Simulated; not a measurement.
# F_i (8-fold void) in NaF (Fm-3m), charge +1

How does the lattice of NaF (Fm-3m) respond to F_i (8-fold void) at charge +1, and which states lie at the filling edge? The model is a cell of 54 host atoms with 1 F put in.

Main program and level: unnamed code; plane-wave PAW DFT, PBEsol, HSE06 and PBE0 form with 0.526 exact exchange; relaxation and single points of a defect supercell at fixed charge in a uniform background.

## (1) Starting point

The cell holds 55 atoms: 27 Na and 28 F. Cell: a = 9.816 Å, b = 9.816 Å, c = 9.816 Å, α = 60.0°, β = 60.0°, γ = 60.0°. It derives from NaF (space group Fm-3m). Nearest the centre at fractional (0.250, 0.250, 0.917): F55 at 0.00 Å, Na25 at 2.00 Å, F6 at 2.00 Å, Na29 at 2.00 Å, F12 at 2.00 Å, Na7 at 2.00 Å, Na19 at 2.00 Å, F24 at 2.00 Å. The cell carries charge +1.

Coordinates:

```xyz
55
Lattice="0.0000 6.9412 6.9412 6.9412 0.0000 6.9412 6.9412 6.9412 0.0000" Properties=species:S:1:pos:R:3 pbc="T T T"
Na    0.0000    0.0000    0.0000
F     2.3138    2.3138    2.3138
Na    2.3137    2.3137    0.0000
F     4.6275    4.6275    2.3138
Na    4.6275    4.6275    0.0000
F     6.9412    6.9412    2.3138
Na    2.3137    0.0000    2.3137
F     4.6275    2.3138    4.6275
Na    4.6274    2.3137    2.3137
F     6.9412    4.6275    4.6275
Na    6.9412    4.6275    2.3137
F     9.2550    6.9412    4.6275
Na    4.6275    0.0000    4.6275
F     6.9412    2.3138    6.9412
Na    6.9412    2.3137    4.6275
F     9.2550    4.6275    6.9412
Na    9.2550    4.6275    4.6275
F    11.5687    6.9412    6.9412
Na    0.0000    2.3137    2.3137
F     2.3138    4.6275    4.6275
Na    2.3137    4.6274    2.3137
F     4.6275    6.9412    4.6275
Na    4.6275    6.9412    2.3137
F     6.9412    9.2550    4.6275
Na    2.3137    2.3137    4.6274
F     4.6275    4.6275    6.9412
Na    4.6274    4.6274    4.6274
F     6.9412    6.9412    6.9412
Na    6.9412    6.9412    4.6274
F     9.2550    9.2550    6.9412
Na    4.6275    2.3137    6.9412
F     6.9412    4.6275    9.2550
Na    6.9412    4.6274    6.9412
F     9.2550    6.9412    9.2550
Na    9.2550    6.9412    6.9412
F    11.5687    9.2550    9.2550
Na    0.0000    4.6275    4.6275
F     2.3138    6.9412    6.9412
Na    2.3137    6.9412    4.6275
F     4.6275    9.2550    6.9412
Na    4.6275    9.2550    4.6275
F     6.9412   11.5687    6.9412
Na    2.3137    4.6275    6.9412
F     4.6275    6.9412    9.2550
Na    4.6274    6.9412    6.9412
F     6.9412    9.2550    9.2550
Na    6.9412    9.2550    6.9412
F     9.2550   11.5687    9.2550
Na    4.6275    4.6275    9.2550
F     6.9412    6.9412   11.5687
Na    6.9412    6.9412    9.2550
F     9.2550    9.2550   11.5687
Na    9.2550    9.2550    9.2550
F    11.5687   11.5687   11.5687
F     8.0981    8.0981    3.4706
```

Known beforehand: the electronic dielectric constant, 1.90, and the static one, 5.29, computed on the host (DFPT, PBEsol).

The cell's shortest repeat is 9.8 Å.

## (2) Relaxation, PBEsol

Random displacements of about 0.05 Å break the site symmetry at the start, so that the relaxation can reach a distorted minimum if there is one. Forces are taken at one point at (¼, ¼, ¼). The cell holds 1 electron fewer than the neutral one, with a uniform background that keeps it neutral on the whole.

A first try with fixed occupations did not converge (80 cycles in all, 2 s). This run has a Fermi–Dirac width of 0.01 eV.

qp1.relax_smeared/input.yaml

```yaml
crystal:
  lattice:
    - [0.0, 2.31374787, 2.31374787]
    - [2.31374787, 0.0, 2.31374787]
    - [2.31374787, 2.31374787, 0.0]
  atoms:
    - { symbol: Na, position: [0.0, 0.0, 0.0] }
    - { symbol: F, position: [0.5, 0.5, 0.5] }
  supercell: [3, 3, 3]
  defects: [{ interstitial: { symbol: F, position: [0.25, 0.25, 0.916667] } }]
total_charge: 1
basis:
  ecutwfc: 420
  xc_grid: 2
hamiltonian:
  xc: pbesol
kpoints:
  mp_grid: { grid: [1, 1, 1], shift: [0.25, 0.25, 0.25] }
scf:
  occupations: { method: fermi_dirac, width: 0.01 }
  max_iter: 80
output:
  forces: true
  charged_corrections:
    epsilon: 1.9
    static_epsilon: 5.29
    defect_position: [0.25, 0.25, 0.916667]
relax:
  f_tol: 0.02
  max_steps: 60
  random_displacement: { amplitude: 0.05, seed: 9763 }
checkpoint:
  write: "../qp1.relax_smeared.run"
  compress: false
  write_wavefunctions: true
  write_every: 100000
```

Launch:

```
$ dft run input.yaml --threads 32 --pin off --max-ram 84787MiB --backend cuda --events-out ev --progress --plain --runs-dir out --max-vram 78GiB
```

Numbers of over 12 decimals in the logs are rounded to 6 here.

The log of the run:

```text
[... repeated set-up lines and file paths are left out, and long positions are rounded to six places ...]
Engine: dft, aarch64-unknown-linux-gnu
Pseudopotentials: kind: paw
Pseudopotential: Na, paw, valence charge 9, recommended cutoff 420 eV (normal), Na.paw
Pseudopotential: F, paw, valence charge 7, recommended cutoff 420 eV (normal), F.paw
Functional definition: PBEsol
  exchange = pbesol_x
  correlation = pbesol_c
device memory: the entry about to start is reckoned to put 3.3 GiB on a device that reports 182.5 GiB free (of which the cap on the GPU budget leaves the run 78.0 GiB)
GPU FFT provider: cuFFT
GPU libraries: cuBLAS 13.8.1, cuFFT 12.4.0, cuSOLVER 12.3.2
GPU matrix products: emulated (plane waves: as basis.precision tells), large ones in fixed point in workspaces of 1.00 GiB
Crystal: 55 atoms, lattice volume = 668.870 Å³
Basis set: ecut = 420 eV, 13107 PW (Γ), exchange–correlation on 144×144×144 points (8 copies of the dense FFT grid, shifted against one another)
Bands: 274, of which v1, the nominal top of the filled ones, is band 219 counted from 1 (218 counted from 0)
Symmetry: 1 space group operations
k-points: 1
Non-local potential: Na, projectors of the file, l = 0: 3, l = 1: 2, l = 2: 1
Non-local potential: F, projectors of the file, l = 0: 2, l = 1: 2, l = 2: 1
PAW form: soft (Blöchl's): semilocal exchange-correlation on the pseudo side does not see the compensation charge
PAW frozen core: Na, regenerated for the run's functional, and the local potential with it (the file was generated under x = pbe(κ = 0.804, μ = 0.219515), c = pbe(β = 0.066725))
PAW frozen core: F, regenerated for the run's functional, and the local potential with it (the file was generated under x = pbe(κ = 0.804, μ = 0.219515), c = pbe(β = 0.066725))
PAW one-centre angular grid: Na, 110 points (default); XC on 64 Gauss nodes
PAW one-centre angular grid: F, 110 points (default); XC on 64 Gauss nodes
Initial density: superposition of atomic densities (neutral atoms scaled as one to the charged cell's electrons: chi_scale 0, normalization atom), corrected by the library's trained network
Initial wavefunctions: pseudopotential atomic-orbital guess
GPU buffer pool allocated for 373248 grid points (all kernels)
GPU transforms: local potential and band sums: pruned to the plane-wave sphere, on 72×72×72
Functional: x = pbesol(κ = 0.804, μ = 0.123457), c = pbesol(β = 0.046)
SCF iter   1: F=—  HF=-62328.647394 eV  |Δ(HF+E_count)|=         —  Δρ=4.16e-2  dr2=1.03e1  Hψ=928
preconditioner: auto → Resta (q_TF=auto, 2.542 Å⁻¹)  ε∞=2.5  [insulator: Δε(μ)=0.203 eV  Ē_g=22.942 eV  σ=0.010 eV  W_gap=1.00  n_scr=168 (ndim 8)  ℏωp=28.1 eV  f_vac=0.122  D(μ)=0.02/eV (n_scr^D=0)  ε∞_Penn≈2.5]
SCF iter   2: F=—  HF=-62328.884124 eV  |Δ(HF+E_count)|=   2.37e-1  Δρ=6.68e-2  dr2=2.46e1  Hψ=515  recentre
SCF iter   3: F=—  HF=-62327.640479 eV  |Δ(HF+E_count)|=    1.24e0  Δρ=4.26e-2  dr2=8.49e0  Hψ=514
SCF iter   4: F=—  HF=-62326.767477 eV  |Δ(HF+E_count)|=   8.73e-1  Δρ=3.40e-2  dr2=6.48e0  Hψ=324
SCF iter   5: F=—  HF=-62326.669972 eV  |Δ(HF+E_count)|=   9.75e-2  Δρ=3.29e-2  dr2=4.58e0  Hψ=402
SCF iter   6: F=—  HF=-62326.582531 eV  |Δ(HF+E_count)|=   8.74e-2  Δρ=3.72e-2  dr2=5.69e0  Hψ=316
SCF iter   7: F=—  HF=-62326.565612 eV  |Δ(HF+E_count)|=   1.69e-2  Δρ=4.46e-2  dr2=9.85e0  Hψ=225
SCF iter   8: F=—  HF=-62326.585603 eV  |Δ(HF+E_count)|=   2.00e-2  Δρ=3.54e-2  dr2=1.23e1  Hψ=316
SCF iter   9: F=—  HF=-62326.608824 eV  |Δ(HF+E_count)|=   2.32e-2  Δρ=3.21e-2  dr2=4.98e0  Hψ=229
SCF iter  10: F=—  HF=-62326.480702 eV  |Δ(HF+E_count)|=   1.28e-1  Δρ=2.64e-2  dr2=3.17e0  Hψ=316
SCF iter  11: F=—  HF=-62326.474438 eV  |Δ(HF+E_count)|=   6.26e-3  Δρ=3.60e-2  dr2=5.10e0  Hψ=225
SCF iter  12: F=—  HF=-62326.348717 eV  |Δ(HF+E_count)|=   1.26e-1  Δρ=2.19e-2  dr2=1.98e0  Hψ=316
SCF iter  13: F=—  HF=-62326.320609 eV  |Δ(HF+E_count)|=   2.81e-2  Δρ=1.79e-2  dr2=1.41e0  Hψ=225
SCF iter  14: F=—  HF=-62326.366606 eV  |Δ(HF+E_count)|=   4.60e-2  Δρ=3.09e-2  dr2=1.03e1  Hψ=225  recentre
SCF iter  15: F=—  HF=-62326.305461 eV  |Δ(HF+E_count)|=   6.11e-2  Δρ=2.11e-2  dr2=1.73e0  Hψ=316
SCF iter  16: F=—  HF=-62326.259464 eV  |Δ(HF+E_count)|=   4.60e-2  Δρ=1.19e-2  dr2=6.48e-1  Hψ=225
SCF iter  17: F=—  HF=-62326.281078 eV  |Δ(HF+E_count)|=   2.16e-2  Δρ=3.45e-2  dr2=5.56e0  Hψ=304  recentre
SCF iter  18: F=—  HF=-62326.252455 eV  |Δ(HF+E_count)|=   2.86e-2  Δρ=1.28e-2  dr2=9.10e-1  Hψ=316
SCF iter  19: F=—  HF=-62326.243459 eV  |Δ(HF+E_count)|=   9.00e-3  Δρ=1.16e-2  dr2=7.14e-1  Hψ=225
SCF iter  20: F=—  HF=-62326.236791 eV  |Δ(HF+E_count)|=   6.67e-3  Δρ=1.37e-2  dr2=2.02e0  Hψ=225  recentre
SCF iter  21: F=—  HF=-62326.230710 eV  |Δ(HF+E_count)|=   6.08e-3  Δρ=5.96e-3  dr2=2.30e-1  Hψ=225
SCF iter  22: F=—  HF=-62326.229568 eV  |Δ(HF+E_count)|=   1.14e-3  Δρ=1.79e-3  dr2=1.11e-2  Hψ=225
SCF iter  23: F=—  HF=-62326.245039 eV  |Δ(HF+E_count)|=   1.55e-2  Δρ=2.02e-2  dr2=1.83e0  Hψ=231
SCF iter  24: F=—  HF=-62326.222081 eV  |Δ(HF+E_count)|=   2.30e-2  Δρ=5.49e-3  dr2=1.45e-1  Hψ=316
SCF iter  25: F=—  HF=-62326.225406 eV  |Δ(HF+E_count)|=   3.33e-3  Δρ=7.11e-3  dr2=2.18e-1  Hψ=246
SCF iter  26: F=—  HF=-62326.233677 eV  |Δ(HF+E_count)|=   8.27e-3  Δρ=1.30e-2  dr2=6.95e-1  Hψ=421  recentre
SCF iter  27: F=—  HF=-62326.228049 eV  |Δ(HF+E_count)|=   5.63e-3  Δρ=5.09e-3  dr2=1.13e-1  Hψ=312
SCF iter  28: F=—  HF=-62326.229221 eV  |Δ(HF+E_count)|=   1.17e-3  Δρ=1.06e-3  dr2=1.07e-2  Hψ=225
SCF iter  29: F=—  HF=-62326.232946 eV  |Δ(HF+E_count)|=   3.72e-3  Δρ=6.67e-3  dr2=1.80e-1  Hψ=225  recentre
SCF iter  30: F=—  HF=-62326.233171 eV  |Δ(HF+E_count)|=   2.25e-4  Δρ=3.75e-4  dr2=5.99e-4  Hψ=225
SCF iter  31: F=—  HF=-62326.224104 eV  |Δ(HF+E_count)|=   9.07e-3  Δρ=2.73e-4  dr2=3.43e-4  Hψ=225
SCF iter  32: F=—  HF=-62326.224105 eV  |Δ(HF+E_count)|=   1.76e-6  Δρ=2.08e-4  dr2=1.81e-4  Hψ=225
SCF iter  33: F=—  HF=-62326.224105 eV  |Δ(HF+E_count)|=   7.21e-7  Δρ=1.04e-4  dr2=8.39e-5  Hψ=225
SCF iter  34: F=—  HF=-62326.224104 eV  |Δ(HF+E_count)|=   3.23e-7  Δρ=7.56e-5  dr2=2.09e-5  Hψ=225
SCF iter  35: F=—  HF=-62326.224104 eV  |Δ(HF+E_count)|=  9.24e-10  Δρ=5.92e-5  dr2=1.45e-5  Hψ=225
SCF iter  36: F=-62326.224101 eV  HF=-62326.224104 eV  |Δ(HF+E_count)|=   4.92e-8  Δρ=2.99e-5  dr2=4.27e-6  Hψ=601
SCF 1 converged in 36 iterations: F = -62326.224101 eV  dr2 = 4.27e-6
  greatest PAW one-centre occupation: 0.999 electrons in one spin orbital (limit 2), on the Na atom at site 24 (counted from 0), in its partial waves of l = 0
relax step   1: F+E_penalty+E_count = -62326.22410086 eV  Δ(F+E_penalty+E_count) = +0.000e0 eV  max|allowed force component| = 1.437e0 eV/Å  Δτ_max = 0.0000 Å  (36 SCF iters, dr2 threshold 1.00e-5 eV, accepted)
[... the SCF cycles and remarks between the steps are left out from here to the last step ...]
relax step   2: F+E_penalty+E_count = -62327.26937400 eV  Δ(F+E_penalty+E_count) = -1.045e0 eV  max|allowed force component| = 9.410e-1 eV/Å  Δτ_max = 0.1205 Å  (43 SCF iters, dr2 threshold 1.00e-4 eV, accepted)
relax step   3: F+E_penalty+E_count = -62328.05673624 eV  Δ(F+E_penalty+E_count) = -7.874e-1 eV  max|allowed force component| = 6.547e-1 eV/Å  Δτ_max = 0.2000 Å  (27 SCF iters, dr2 threshold 5.53e-5 eV, accepted)
relax step   4: F+E_penalty+E_count = -62328.32787605 eV  Δ(F+E_penalty+E_count) = -2.711e-1 eV  max|allowed force component| = 4.175e-1 eV/Å  Δτ_max = 0.2000 Å  (17 SCF iters, dr2 threshold 1.00e-4 eV, accepted)
relax step   5: F+E_penalty+E_count = -62328.45889423 eV  Δ(F+E_penalty+E_count) = -1.310e-1 eV  max|allowed force component| = 2.413e-1 eV/Å  Δτ_max = 0.1982 Å  (15 SCF iters, dr2 threshold 7.09e-5 eV, accepted)
relax step   6: F+E_penalty+E_count = -62328.57783831 eV  Δ(F+E_penalty+E_count) = -1.189e-1 eV  max|allowed force component| = 2.640e-1 eV/Å  Δτ_max = 0.2000 Å  (14 SCF iters, dr2 threshold 1.95e-5 eV, accepted)
relax step   7: F+E_penalty+E_count = -62328.63175017 eV  Δ(F+E_penalty+E_count) = -5.391e-2 eV  max|allowed force component| = 2.517e-1 eV/Å  Δτ_max = 0.2000 Å  (15 SCF iters, dr2 threshold 2.33e-5 eV, accepted)
relax step   8: F+E_penalty+E_count = -62328.65189873 eV  Δ(F+E_penalty+E_count) = -2.015e-2 eV  max|allowed force component| = 7.086e-2 eV/Å  Δτ_max = 0.1122 Å  (9 SCF iters, dr2 threshold 5.76e-5 eV, accepted)
relax step   9: F+E_penalty+E_count = -62328.65903113 eV  Δ(F+E_penalty+E_count) = -7.132e-3 eV  max|allowed force component| = 8.889e-2 eV/Å  Δτ_max = 0.1366 Å  (15 SCF iters, accepted)
relax step  10: F+E_penalty+E_count = -62328.66842669 eV  Δ(F+E_penalty+E_count) = -9.396e-3 eV  max|allowed force component| = 2.035e-1 eV/Å  Δτ_max = 0.1170 Å  (17 SCF iters, dr2 threshold 6.26e-7 eV, accepted)
relax step  11: F+E_penalty+E_count = -62328.69460201 eV  Δ(F+E_penalty+E_count) = -2.618e-2 eV  max|allowed force component| = 4.497e-1 eV/Å  Δτ_max = 0.1952 Å  (13 SCF iters, dr2 threshold 4.14e-5 eV, accepted)
relax step  12: F+E_penalty+E_count = -62328.74146253 eV  Δ(F+E_penalty+E_count) = -4.686e-2 eV  max|allowed force component| = 4.464e-1 eV/Å  Δτ_max = 0.1479 Å  (13 SCF iters, dr2 threshold 1.00e-4 eV, accepted)
relax step  13: F+E_penalty+E_count = -62328.83284499 eV  Δ(F+E_penalty+E_count) = -9.138e-2 eV  max|allowed force component| = 1.978e-1 eV/Å  Δτ_max = 0.2000 Å  (10 SCF iters, dr2 threshold 1.00e-4 eV, accepted)
relax step  14: F+E_penalty+E_count = -62328.85162386 eV  Δ(F+E_penalty+E_count) = -1.878e-2 eV  max|allowed force component| = 1.907e-1 eV/Å  Δτ_max = 0.2000 Å  (9 SCF iters, dr2 threshold 7.68e-6 eV, accepted)
relax step  15: F+E_penalty+E_count = -62328.87672809 eV  Δ(F+E_penalty+E_count) = -2.510e-2 eV  max|allowed force component| = 2.263e-2 eV/Å  Δτ_max = 0.1082 Å  (9 SCF iters, dr2 threshold 7.14e-6 eV, accepted)
relax step  16: F+E_penalty+E_count = -62328.87768016 eV  Δ(F+E_penalty+E_count) = -9.521e-4 eV  max|allowed force component| = 1.228e-2 eV/Å  Δτ_max = 0.0393 Å  (10 SCF iters, accepted)
relax step  17: F+E_penalty+E_count = -62328.87733216 eV  Δ(F+E_penalty+E_count) = +3.480e-4 eV  max|allowed force component| = 3.222e-2 eV/Å  Δτ_max = 0.0389 Å  (10 SCF iters, rejected (line search))
SCF iter   1: F=—  HF=-62328.879603 eV  |Δ(HF+E_count)|=         —  Δρ=4.26e-3  dr2=4.96e-2  Hψ=533
SCF iter   2: F=—  HF=-62328.886721 eV  |Δ(HF+E_count)|=   7.12e-3  Δρ=4.94e-3  dr2=1.06e-1  Hψ=515
SCF iter   3: F=—  HF=-62328.877230 eV  |Δ(HF+E_count)|=   9.49e-3  Δρ=1.94e-3  dr2=4.04e-3  Hψ=423
SCF iter   4: F=—  HF=-62328.879474 eV  |Δ(HF+E_count)|=   2.24e-3  Δρ=7.97e-4  dr2=2.93e-3  Hψ=422
SCF iter   5: F=—  HF=-62328.881045 eV  |Δ(HF+E_count)|=   1.57e-3  Δρ=1.12e-4  dr2=3.31e-5  Hψ=418
SCF iter   6: F=—  HF=-62328.877818 eV  |Δ(HF+E_count)|=   3.23e-3  Δρ=7.81e-5  dr2=2.66e-5  Hψ=417
SCF iter   7: F=—  HF=-62328.877813 eV  |Δ(HF+E_count)|=   4.70e-6  Δρ=2.40e-5  dr2=2.50e-6  Hψ=398
SCF iter   8: F=—  HF=-62328.877813 eV  |Δ(HF+E_count)|=   1.19e-7  Δρ=4.96e-6  dr2=1.05e-7  Hψ=380
SCF iter   9: F=-62328.877813 eV  HF=-62328.877813 eV  |Δ(HF+E_count)|=   8.59e-8  Δρ=2.14e-6  dr2=1.95e-8  Hψ=716
SCF 18 converged in 9 iterations: F = -62328.877813 eV  dr2 = 1.95e-8
relax step  18: F+E_penalty+E_count = -62328.87781344 eV  Δ(F+E_penalty+E_count) = -1.333e-4 eV  max|allowed force component| = 3.658e-3 eV/Å  Δτ_max = 0.0192 Å  (9 SCF iters, accepted)
NSCF: frozen V_eff on 1 k-points
the band table was solved once a step of the walk had ended and its energy, with any forces and stress, was formed, with the checks that follow a solve (1146 applications of the Hamiltonian). They found nothing against the state; [...]
SCF converged after 9 iterations
Free energy (F): -62328.877813 eV
Harris-Foulkes:  -62328.877813 eV  (|F-HF|=1.32e-8)
Internal energy: -62328.877813 eV  (E = F + TS)
E sigma→0 (E₀):  -62328.877813 eV
Fermi energy:    1.354081 eV
--- Per-component energies (eV) ---
  E_band       = -6290.883626
  E_kinetic    = 9063.720447
  E_local      = -46023.821002  (includes V_loc(G=0)·N_el)
  E_nonlocal   = 5198.574710
  E_hartree    = 16281.208903
  E_xc         = -3258.748120
  E_vxc        = -4206.745164  (∫ρ·V_xc dr)
  E_paw        = -12259.736847  (= ΣΔE_a)
  E_vpaw       = -2885.096369  (= ΣTr[D̂ρ^β])
  E_aug_tail   = 0.056323  (compensation charges beyond the density's cutoff)
  E_ewald      = -31332.797353
  E_core_change = 2.665126  (= ΣΔE_core)
  E_smearing   = -0.000000  (= −TS)
  E_closure    = -0.000000  (closes the sum)
  E_deformation_potential = 13.122970  (in the stress; not in F)
  Σ components = -62328.877813   (vs F -62328.877813, Δ=0.00e0)
--- Forces (eV/Å), atoms counted from 1 ---
  atom   1  Na     0.00023189    -0.00039629     0.00025262
  atom   2  F      0.00253477     0.00085129    -0.00299005
  [... 3 atoms left out ...]
  atom   6  F     -0.00035684    -0.00137620    -0.00129193
  [... 49 more lines of this table ...]
  max |Σ_I F_I| component: 5.18e-5 eV/Å
--- Charged-cell corrections in eV (Makov–Payne, q = +1.000 e, ε = 5.290) ---
  F (periodic)     = -62328.877813  (uncorrected; the corrections below are reported, never added to it)
  E_corr1          = +0.449495  (monopole, q²α_M/2εL)
  F Makov-Payne    = -62328.428318  (F + E_corr1; no measured alignment; for a localised charge, not one spread in a band: unchecked)
  no potential alignment in this run, which stands beside a crystal: run the host's input off dft write-host-input, and read the two finished runs by dft place-levels (neither reads a slab, a wire or a sheet, whose cell leaves a vacuum)
--- Band table (eV) ---
  k-point 0: bands = ["-45.8751", "-45.8745", "-45.7006", "-45.6796", "-45.6782", "-45.6750", "-45.6737", "-45.6653", "-45.6649", [... rest cut ...]
--- Relaxed structure (18 steps of the walk, 17 accepted, 0 SCFs on fresh bases) ---
  F+E_penalty+E_count = -62328.87781344 eV   max|allowed force component| = 3.658e-3 eV/Å
  atoms:
    - { symbol: Na, position: [0.005533, 0.000813, -0.012823] }
    - { symbol: F, position: [0.005158, 0.168350, 0.324891] }
    [... 3 atoms left out ...]
    - { symbol: F, position: [0.171695, 0.167771, 0.829231] }
  [... 49 more lines of this table ...]
```

Wall time 12 s (1 × NVIDIA GB200 with 32 threads of Arm Neoverse V2, shared host); peak memory 1.3 GiB.

Relaxation path:

| step | energy less that of the first step (eV) | largest force component (eV/Å) |
| --- | --- | --- |
| 1 | 0.0000 | 1.4369 |
| 2 | -1.0453 | 0.9410 |
| 3 | -1.8326 | 0.6547 |
| 4 | -2.1038 | 0.4175 |
| 5 | -2.2348 | 0.2413 |
| 6 | -2.3537 | 0.2640 |
| 7 | -2.4076 | 0.2517 |
| 8 | -2.4278 | 0.0709 |
| 9 | -2.4349 | 0.0889 |
| 10 | -2.4443 | 0.2035 |
| 11 | -2.4705 | 0.4497 |
| 12 | -2.5174 | 0.4464 |
| 13 | -2.6087 | 0.1978 |
| 14 | -2.6275 | 0.1907 |
| 15 | -2.6526 | 0.0226 |
| 16 | -2.6536 | 0.0123 |
| 17 | -2.6532 | 0.0322 |
| 18 | -2.6537 | 0.0037 |

Relaxation step 17 was tried and not accepted.

The atoms that moved most (Å, from the sites as typed, ahead of the random displacement, the mean shift of all atoms taken out):

```csv
atom,dx,dy,dz,length
F55,1.042,1.136,-1.042,1.861
F2,1.111,-0.021,-1.111,1.572
Na9,0.281,-0.020,0.364,0.460
Na3,-0.364,-0.022,-0.281,0.460
Na19,-0.163,-0.021,0.016,0.166
Na25,-0.016,-0.021,0.163,0.166
F14,-0.144,-0.021,0.045,0.153
F8,-0.045,-0.021,0.144,0.153
```

The largest force component ends at 0.0037 eV/Å, within the tolerance of 0.02 eV/Å. The energy fell by 2.65 eV, counted from the randomly displaced start.

Neighbours of F55 at the end:

```
atom  distance (Å)
  F2         1.734
Na19         2.364
Na25         2.364
Na21         2.376
 Na7         2.377
 Na3         2.721
 Na9         2.721
 F24         3.169
 F32         3.184
 F12         3.185
 F20         3.185
  F6         3.185
```

Among the atoms that came to bonding distance: F2–F55 1.73 Å (from 2.00); F2–F40 1.74 Å (from 3.27).

(Continued in part 2 of 2.)

[Logs are printed without paths, hosts, clocks, repeated set-up lines and the standing remarks that a program may print on its own settings, such as how far it seeks lower states.]

[Hosts, paths, dates, database ids (printed as entryN), source tags and the programs' standing remarks are cut or masked in the printed files.]

[A defect's name tells the site on which it was built; relaxed atoms can leave that site.]

[For some hosts the program warned that the k-mesh of the response run may be too coarse for force constants and the static dielectric constant; such warnings are not shown here.]
